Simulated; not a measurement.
The system is GdCo2Si2, space group I4/mmm.

```
Gd Co Si
1.0
    -1.93532    1.93532    4.88354
     3.87063   -3.87063    9.76708
     1.93532    1.93532   -4.88354
Gd Co Si
2 4 4
Cartesian
  0.0000 0.0000 0.0000
  1.9353 -1.9353 4.8835
  1.9353 0.0000 2.4418
  3.8706 -1.9353 7.3253
  0.0000 1.9353 2.4418
  1.9353 0.0000 7.3253
  0.0000 0.0000 3.6091
  1.9353 -1.9353 8.4926
  0.0000 0.0000 6.1580
  1.9353 -1.9353 11.0415
```

Level of theory: PBEsol with U = 6 eV on Gd f; plane-wave spin-polarised DFT, collinear, default PAW files, self-consistent single point. Run with cutoff 420 eV, 14×7×14 k-mesh, Fermi-Dirac occupations, smearing width 0.1 eV, search for lower states off, initial order antiferro q=(0,1/2,0) +-+--+, supercell matrix ([1, 0, 0], [0, 2, 0], [0, 0, 1]), start orbitals atoms, PAW set soft 2, starting moments 7 -7 2 -2 -2 2 0 0 0 0 μB. Functional: PBEsol with U = 6 eV on Gd f. The cell is a computed entry of a database, at its computed volume; whether it is the phase that this substance takes at low temperature was not checked, so the results belong to this structure alone. The program's own search for lower states was off in the run that this rests on. The 4f shell is half filled, so it carries no orbital moment to first order.

Predict the site moment.

By Hund's rule a half-filled 4f shell holds seven parallel spins, so Gd carries about 7 μB. Opposed moments of equal size cancel, so the cell has no net moment. Symmetry leaves 3 kinds of site among the 10 atoms, and equivalent atoms carry values of equal size. Of the site moment by atom, the largest in size is 7.06 μB, on Gd1.

Site moment by atom:

| atom | site moment (μB) |
| --- | --- |
| Gd1 | 7.06 |
| Gd2 | -7.06 |
| Co3 | 0.01 |
| Co4 | -0.01 |
| Co5 | -0.01 |
| Co6 | 0.01 |
| Si7 | 0.00 |
| Si8 | 0.00 |
| Si9 | 0.00 |
| Si10 | 0.00 |

Cost of the run (SCF, PBEsol+U, spin-polarised, GdCo2Si2, 10 atoms, k-mesh 14×7×14, cutoff 420 eV): 2.2 min of wall time on 4 threads of Arm Neoverse V2, shared host.

[Logs and program files are shortened in this print: banners, set-up blocks, solver, clock and traceback lines can be left out without a mark of their own.]

[Logs are printed without paths, hosts, clocks, repeated set-up lines and the standing remarks that a program may print on its own settings, such as how far it seeks lower states.]

[Hosts, paths, dates, database ids (printed as entryN), source tags and the programs' standing remarks are cut or masked in the printed files.]

[Where a cell is said to come from a database of computed structures, the database is the Materials Project.]
